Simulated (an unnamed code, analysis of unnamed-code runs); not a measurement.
# Charge state 0 of N3V in C (Fd-3m), part 2 of 2

Aim: the structure, spin and electronic states of N3V in C (Fd-3m) with charge 0. The model is a cell of 250 host atoms with 1 site emptied and 3 N put on sites of the host.

unnamed code; plane-wave PAW DFT, PBEsol; relaxation and single points of a defect supercell.

So far: The structure; Geometry, PBEsol.

### 3. Single point

Level of this step: plane-wave PAW DFT, PBEsol; single point of a neutral defect supercell on the structure relaxed with PBEsol (unnamed code).

This run also reports how far each state near the gap is spread, and the spin density at the nuclei.

File q0_M1.point/input.yaml:

```yaml
crystal:
  checkpoint: "../q0_M1.relax_smeared.run"
  host: checkpoint
basis:
  ecutwfc: 420
  xc_grid: 2
hamiltonian:
  xc: pbesol
kpoints:
  mp_grid: { grid: [1, 1, 1] }
magnetization:
  spin_polarized: true
  initial_magnetization: 1
  spin_locking: { lock_magnetization: hard }
scf:
  occupations: { method: fermi_dirac, width: 0.01 }
  max_iter: 100
output:
  forces: true
  eigenvalues: true
  charged_corrections:
    epsilon: 5.87
    static_epsilon: 5.87
    defect_position: [0.45, 0.45, 0.45]
  eigenstates: { localisation: true }
  populations: true
  efg: {}
  band_densities: [{ bands: [v1, v1] }, { bands: [c1, c1] }]
  write_density: true
  write_potential: true
  volumetric_format: npy
checkpoint:
  read: "../q0_M1.relax_smeared.run"
  write: "../q0_M1.point.run"
  compress: false
  write_wavefunctions: false
  write_every: 100000
```

On the command line:

```bash
$ dft run input.yaml --threads 4 --pin off --max-ram 18841MiB --backend cpu --events-out ev --progress --plain --runs-dir out
```

Numbers of over 12 decimals in the logs are rounded to 6 here.

The program printed:

```text
[...]
Warning: at least one further symmetry operation maps every atom of the structure, as the run holds it, onto an atom to within 1.42e-5 (fractional), and is not used: to satisfy it, and what else the atoms miss by up to 2.00e-5, twice [...]
crystal.checkpoint: the structure is that of <dir>, a `relax` run, at its step 6: its result, under pbesol at a charge of 0 e; 249 atoms read, 0 with a starting moment; crystal.structure_sha256 for this input is
[...]
Crystal: 249 atoms, lattice volume = 1402.588 Å³
Basis set: ecut = 420 eV, 27317 PW (Γ), exchange–correlation on 180×180×180 points (8 copies of the dense FFT grid, shifted against one another)
Bands: 749, of which v1, the nominal top of the filled ones, is band 500 counted from 1 (499 counted from 0)
Symmetry: 1 space group operations
[...]
k-points: 1
[...]
Starting moments: Σ|m| = 1 μB on 249 of 249 sites; this step starts from the density that it was given
[...]
SCF iter   1: F=—  HF=-61807.258369 eV  |F-HF|=—  |Δ(HF+E_count)|=         —  Δρ=3.95e-7 (↑3.95e-7 ↓3.93e-7)  dr2=6.81e-9  dr2_m=3.41e-11  M=1.000 μB ∫|m|=1.135 μB  β_m=0.30  ethr=2.38e-12  ⟨swp⟩=4.0  Hψ=3473  notcnv=0
[...]
SCF iter   2: F=-61807.258369 eV  HF=-61807.258369 eV  |F-HF|=2.18e-10  |Δ(HF+E_count)|=  3.71e-10  Δρ=3.00e-7 (↑2.99e-7 ↓3.00e-7)  dr2=3.90e-9  dr2_m=2.03e-11  M=1.000 μB ∫|m|=1.135 μB  ethr=1.00e-12  ⟨swp⟩=6.0  Hψ=5445  notcnv=0
SCF 1 converged in 2 iterations: F = -61807.258369 eV  dr2 = 3.90e-9
[...]
SCF converged after 2 iterations
Magnetization: 1.0000 μB (500.0000 up, 499.0000 down)
Absolute magnetization: 1.1352 μB (∫|ρ↑−ρ↓|, with the PAW one-centre terms)
[...]
Per-site moments (μB) at R_I (Å): [(9.049779326649692e-5, 0.634690), (-1.6476265296927773e-5, 0.634690), (0.000114474, 0.634652), [... 246 left out ...]
Free energy (F): -61807.258369 eV
[...]
Internal energy: -61807.258369 eV  (E = F + TS)
E sigma→0 (E₀):  -61807.258369 eV
Fermi energy:    15.088233 (↑ 15.950272, ↓ 14.711120) eV
[...]
--- Forces (eV/Å), atoms counted from 1 ---
  atom   1  C     -0.00027249    -0.00001426    -0.00022170
  atom   2  C      0.00004340     0.00002794     0.00012838
  [... 73 atoms left out ...]
  atom  76  C      0.00006489    -0.00423969    -0.00553748
  [... 1 atom left out ...]
  atom  78  C      0.00361012     0.00001108    -0.00497128
  [... 7 atoms left out ...]
  atom  86  C      0.00151802    -0.00380989     0.00041247
  [... 38 atoms left out ...]
  atom 125  N     -0.00124639     0.00783406     0.00918469
  atom 126  N     -0.00766183     0.00420486     0.00562246
  [... 7 atoms left out ...]
  atom 134  N     -0.00779589     0.00738670     0.00253311
  [... 30 atoms left out ...]
  atom 165  C      0.00137324    -0.00087177    -0.00059177
  [... 7 atoms left out ...]
  atom 173  C      0.00198818    -0.00063181    -0.00191927
  atom 174  C     -0.00831568     0.00674992     0.00640156
  atom 175  C      0.00060688    -0.00225452    -0.00237868
  [... 74 atoms left out ...]
  max |Σ_I F_I| component: 1.78e-5 eV/Å
--- PAW observables at the nuclei: V_zz in 10²¹ V/m², potentials from the cell's mean, atoms counted from 1 ---
  [... 150 lines on atoms farther from the defect left out ...]
  atom  76  C  V_zz =    +1.680902   η = 0.0236   by run symmetry: allowed
            electrostatic potential = -418.359247 V   contact ρ = 859.060896 e/Å³   contact ρ_s (e/Å³): all electrons +0.000498, valence +0.004336
  [... 2 lines on atoms farther from the defect left out ...]
  atom  78  C  V_zz =    +1.681012   η = 0.0235   by run symmetry: allowed
[...]
atom  86  C  V_zz =    +1.681503   η = 0.0233   by run symmetry: allowed
[...]
atom 125  N  V_zz =   -13.030058   η = 0.0090   by run symmetry: allowed
[...]
atom 126  N  V_zz =   -13.027597   η = 0.0090   by run symmetry: allowed
[...]
atom 134  N  V_zz =   -13.028878   η = 0.0091   by run symmetry: allowed
[...]
atom 165  C  V_zz =    -0.716384   η = 0.5775   by run symmetry: allowed
[...]
atom 173  C  V_zz =    -0.716174   η = 0.5774   by run symmetry: allowed
[...]
atom 174  C  V_zz =    -0.507740   η = 0.0001   by run symmetry: allowed
[...]
atom 175  C  V_zz =    -0.716040   η = 0.5775   by run symmetry: allowed
[...]
--- Band table (eV) ---
[...]
--- Löwdin populations: 249 sites ---
  site symbol       q [e]    m [muB]
     0      C      3.9874     0.0002
     1      C      3.9873    -0.0000
  [... 73 atoms left out ...]
    75      C      3.8928     0.0020
  [... 1 atom left out ...]
    77      C      3.8928     0.0020
  [... 7 atoms left out ...]
    85      C      3.8928     0.0020
  [... 38 atoms left out ...]
   124      N      5.1832     0.0254
   125      N      5.1833     0.0254
  [... 7 atoms left out ...]
   133      N      5.1832     0.0254
  [... 30 atoms left out ...]
   164      C      3.9819    -0.0235
  [... 7 atoms left out ...]
   172      C      3.9819    -0.0235
   173      C      4.0272     0.7319
   174      C      3.9819    -0.0235
  [... 74 atoms left out ...]
  spilling = 0.003311 (of n_electrons = 999.000000)
--- Band densities, each state counted as filled ---
  window                                       electrons  max residual (eV)  cut levels
  bands: [v1, v1]                    1.000000 + 1.000000             7.7e-6           0
  bands: [c1, c1]                    1.000000 + 1.000000             2.3e-6           2
```

The job ended after 1.8 min (4 threads of Arm Neoverse V1, shared host; peak memory 4.7 GiB).

States next to the filling edge at the first k-point, on the run's own zero (eigenstates.tsv). The participation number counts the atoms that a state is spread over, of 249; bands count from 0.

| spin | band | energy (eV) | occupation | participation | largest share on | share |
| --- | --- | --- | --- | --- | --- | --- |
| down | 493 | 12.068 | 1.00 | 164.4 | C205 | 0.01 |
| down | 494 | 13.065 | 1.00 | 38.9 | N125 | 0.14 |
| down | 495 | 13.065 | 1.00 | 38.9 | N126 | 0.12 |
| down | 496 | 13.293 | 1.00 | 232.1 | C174 | 0.01 |
| down | 497 | 13.690 | 1.00 | 19.8 | N126 | 0.16 |
| down | 498 | 13.690 | 1.00 | 19.8 | N125 | 0.20 |
| down | 499 | 15.725 | 0.00 | 3.8 | C174 | 0.50 |
| down | 500 | 17.464 | 0.00 | 234.5 | C38 | 0.01 |
| down | 501 | 17.464 | 0.00 | 234.5 | N125 | 0.01 |
| down | 502 | 17.470 | 0.00 | 237.7 | C130 | 0.01 |
| down | 503 | 17.470 | 0.00 | 237.7 | C138 | 0.01 |
| up | 494 | 13.044 | 1.00 | 34.9 | N125 | 0.15 |
| up | 495 | 13.044 | 1.00 | 34.9 | N126 | 0.13 |
| up | 496 | 13.238 | 1.00 | 179.8 | C174 | 0.04 |
| up | 497 | 13.662 | 1.00 | 22.6 | N126 | 0.15 |
| up | 498 | 13.662 | 1.00 | 22.6 | N125 | 0.19 |
| up | 499 | 14.451 | 1.00 | 5.0 | C174 | 0.43 |
| up | 500 | 17.460 | 0.00 | 234.6 | C38 | 0.01 |
| up | 501 | 17.460 | 0.00 | 234.6 | N125 | 0.01 |
| up | 502 | 17.468 | 0.00 | 237.7 | C130 | 0.01 |
| up | 503 | 17.468 | 0.00 | 237.7 | C138 | 0.01 |
| up | 504 | 17.483 | 0.00 | 231.2 | C37 | 0.01 |

Under PBEsol at the zone centre alone, the highest filled state is spin up, spread over 5 of 249 atoms, and the lowest empty one, 1.27 eV above it, is spin down, spread over 4 of 249 atoms.

Valence electrons by atom (Löwdin), nearest atoms first, with the excess over far atoms of the same element, which can also hold differences between inequivalent host sites (the log counts sites from 0):

| atom | distance from the centre (Å) | electrons | excess |
| --- | --- | --- | --- |
| N125 | 1.65 | 5.183 | - |
| N134 | 1.66 | 5.183 | - |
| N126 | 1.66 | 5.183 | - |
| C174 | 1.68 | 4.027 | 0.040 |
| C76 | 2.49 | 3.893 | -0.094 |
| C86 | 2.49 | 3.893 | -0.094 |
| C78 | 2.49 | 3.893 | -0.094 |
| C173 | 2.49 | 3.982 | -0.005 |

The largest moments in the atoms' spheres: C174 0.31, C214 0.03, C222 0.03, C224 0.03, N126 0.02, N134 0.02 μB.

Isotropic hyperfine couplings from the contact spin densities (Fermi contact term with core polarisation, no dipolar part), the largest:

| atom | isotope | distance from the centre (Å) | contact spin density (e/Å³) | A (MHz) |
| --- | --- | --- | --- | --- |
| C174 | 13C | 1.68 | 1.12 | 186.2 |
| C214 | 13C | 3.88 | 0.200 | 33.3 |
| C224 | 13C | 3.88 | 0.200 | 33.3 |
| C222 | 13C | 3.88 | 0.200 | 33.3 |
| C165 | 13C | 2.49 | -0.102 | -16.9 |
| C173 | 13C | 2.49 | -0.102 | -16.9 |
| C175 | 13C | 2.50 | -0.102 | -16.9 |
| N126 | 14N | 1.66 | 0.172 | 8.2 |
| N134 | 14N | 1.66 | 0.172 | 8.2 |
| N125 | 14N | 1.65 | 0.172 | 8.2 |

Spin density in the ac plane at fractional y = 0.450, through the centre, with atoms of C within 0.45 Å of it.

Ten even steps from '0' (-0.02 e/Å³) to '9' (0.27 e/Å³), each cell a mean:
```
00000000000000000000000000000000000
00000000000000000000000000000000000
00000000000000000000000000000000000
00000000000000000000000000000000000
00000000000000000000000000000000000
00000000000000000000000000000000000
00000000000000000000000000000000000
00000000000000000000000000000000000
00000000000000000000000000000000000
00000000000000000000000000000000000
00000000000000100000000000000000000
00000000000000000000000000000000000
00000000000000000121000000000000000
00000000000000000257400001100000000
00000000000000100149920001110000000
00000000000000000013411110000000000
00000000000000000000000000000000000
00000000000000000000000000000000000
00000000000000000000000011110000000
00000000000000000000000001110000000
00000000000000000000000000000000000
00000000000000000000000000000000000
00000000000000000000000000000000000
00000000000000000000000000000000000
```
Columns run along a (12.6 Å), rows up along c (12.6 Å). Atoms in or near the plane, at fractional coordinates: C at (0.05, 0.05), C at (0.05, 0.25), C at (0.05, 0.45), C at (0.05, 0.65), C at (0.05, 0.85), C at (0.25, 0.05), C at (0.25, 0.25), C at (0.25, 0.45), C at (0.25, 0.65), C at (0.25, 0.85), C at (0.45, 0.05), C at (0.45, 0.25), C at (0.45, 0.65), C at (0.45, 0.85) and more.

Electrostatic potential energy in the ac plane at fractional y = 0.450, through the centre, with atoms of C within 0.45 Å of it. With pseudopotentials it is smooth inside the atoms' cores, unlike the true potential.

Ten even steps from '0' (-58 eV) to '9' (16 eV), each cell a mean:
```
68889856888986688898568899866888985
78999987899998789999878999987899998
53589985358998535899853589985358998
50048885005888600488850048885004888
76458767646876764587676458767645876
68999866899986689998668999866899986
78999987789998789999878999987799998
52479985237998414899842489984148998
61038886203787610488861048886104888
67668756766876776787577668756766875
68999876899998899998768999876899987
77899987789999999999877899987789998
41279985127999999999841379984127998
72048877303889999999862048877304887
68778756877876899998667778756877875
78999977899987799999878999977899997
66799986679998658999866799986689998
40169984016998401699840169984016998
74248777414877742487774248777414777
68888756888875688887568888756888875
78999987899998789999878999987899998
54699986469998647999854699986479998
50058985005898500589850058985005898
75358767535876753587675358767535776
```
Columns run along a (12.6 Å; values clipped at the 3rd and 97th percentile), rows up along c (12.6 Å). Atoms in or near the plane, at fractional coordinates: C at (0.05, 0.05), C at (0.05, 0.25), C at (0.05, 0.45), C at (0.05, 0.65), C at (0.05, 0.85), C at (0.25, 0.05), C at (0.25, 0.25), C at (0.25, 0.45), C at (0.25, 0.65), C at (0.25, 0.85), C at (0.45, 0.05), C at (0.45, 0.25), C at (0.45, 0.65), C at (0.45, 0.85) and more.

Valence density in the ac plane at fractional y = 0.450, through the centre, with atoms of C within 0.45 Å of it. It is the smooth field of the valence electrons, not physical close to the nuclei.

Values in e/Å³, 13 rows by 16 columns, each cell a mean:
```
1.0 0.4 0.7 1.1 0.5 0.5 1.1 0.6 0.5 1.0 0.7 0.4 0.9 0.9 0.4 0.8
1.5 0.9 0.4 1.4 1.2 0.4 1.1 1.4 0.5 0.9 1.5 0.6 0.7 1.5 0.7 0.5
1.2 1.1 1.0 1.2 1.1 1.0 1.2 1.2 1.0 1.1 1.2 1.1 1.1 1.2 1.1 1.0
1.2 0.4 0.4 1.1 0.5 0.3 1.1 0.7 0.3 0.9 0.9 0.3 0.7 1.1 0.3 0.5
1.5 1.4 0.7 1.3 1.5 0.9 1.3 1.6 0.8 1.0 1.7 1.0 0.8 1.6 1.2 0.7
1.0 0.6 0.8 1.1 0.6 0.7 1.2 0.6 0.6 1.1 0.8 0.6 1.0 0.9 0.6 0.9
1.4 0.7 0.3 1.2 0.9 0.2 0.2 0.1 0.2 0.9 1.3 0.4 0.6 1.4 0.5 0.5
1.4 1.3 1.0 1.3 1.4 1.1 0.7 0.1 0.3 1.0 1.5 1.1 1.1 1.4 1.3 1.0
1.1 0.4 0.5 1.1 0.5 0.5 1.2 0.5 0.2 0.9 0.9 0.3 0.8 0.9 0.3 0.6
1.6 1.2 0.6 1.4 1.4 0.6 1.2 1.5 0.7 1.0 1.6 0.8 0.7 1.6 1.0 0.6
1.1 0.9 1.0 1.2 0.9 0.9 1.2 0.9 0.8 1.1 1.0 0.8 1.1 1.1 0.8 1.0
1.3 0.5 0.4 1.2 0.7 0.3 1.1 0.9 0.3 0.9 1.1 0.3 0.7 1.2 0.4 0.5
1.5 1.4 0.9 1.4 1.5 1.0 1.2 1.6 1.0 1.1 1.6 1.2 1.0 1.6 1.3 0.9
```
Columns run along a (12.6 Å), rows up along c (12.6 Å). Atoms in or near the plane, at fractional coordinates: C at (0.05, 0.05), C at (0.05, 0.25), C at (0.05, 0.45), C at (0.05, 0.65), C at (0.05, 0.85), C at (0.25, 0.05), C at (0.25, 0.25), C at (0.25, 0.45), C at (0.25, 0.65), C at (0.25, 0.85), C at (0.45, 0.05), C at (0.45, 0.25), C at (0.45, 0.65), C at (0.45, 0.85) and more.

From the caveats of place-levels on the PBEsol run of this state at the zone centre alone, each cut to its opening words:

- charge 0 (1 μB): its only k-point is the zone centre, where a defect's energies can be off by tenths of an eV or more
- charge 0 (1 μB): flagged: stability check not made

### 4. Outcome

| Property | Result |
| --- | --- |
| charge | 0 |
| total moment | 1.00 μB, locked in the input |
| energy gained in the first finished relaxation of this state as set up | 15.06 eV, from the randomly displaced start |
| largest displacement from the ideal sites | 0.14 Å |
| atoms nearest to the centre | N 1.65, N 1.66, N 1.66, C 1.68, C 2.49, C 2.49, C 2.49, C 2.49, C 2.49, C 2.50, C 2.50, C 2.50, C 2.51, C 2.51 Å |
| highest filled state at the first k-point | spin up, spread over 5 of 249 atoms |
| lowest empty state at the first k-point | 1.27 eV above it, spin down, spread over 4 of 249 atoms |
| largest contact hyperfine coupling | 186 MHz (13C, C174) |

What this shows: At charge 0 the cell relaxes by 15.06 eV from its start (a figure that depends in part on that start) in its first finished relaxation; after the last one (PBEsol) atoms stand up to 0.14 Å from the ideal sites; at the first k-point the highest filled state is spread over 5 of 249 atoms and the lowest empty one lies 1.27 eV above it. place-levels (PBEsol) holds charge 0 at 1 μB. The energy fell by 15.057 eV from the randomly displaced start; against the sites as typed, C174 ends farthest off, by 0.14 Å, once the mean shift is taken out. Keep in mind: PBEsol makes the gap too small and tends to spread out bound carriers.

[Logs are printed without paths, hosts, clocks, repeated set-up lines and the standing remarks that a program may print on its own settings, such as how far it seeks lower states.]

[Hosts, paths, dates, database ids (printed as entryN), source tags and the programs' standing remarks are cut or masked in the printed files.]

[A defect's name tells the site on which it was built; relaxed atoms can leave that site.]

[For some hosts the program warned that the k-mesh of the response run may be too coarse for force constants and the static dielectric constant; such warnings are not shown here.]
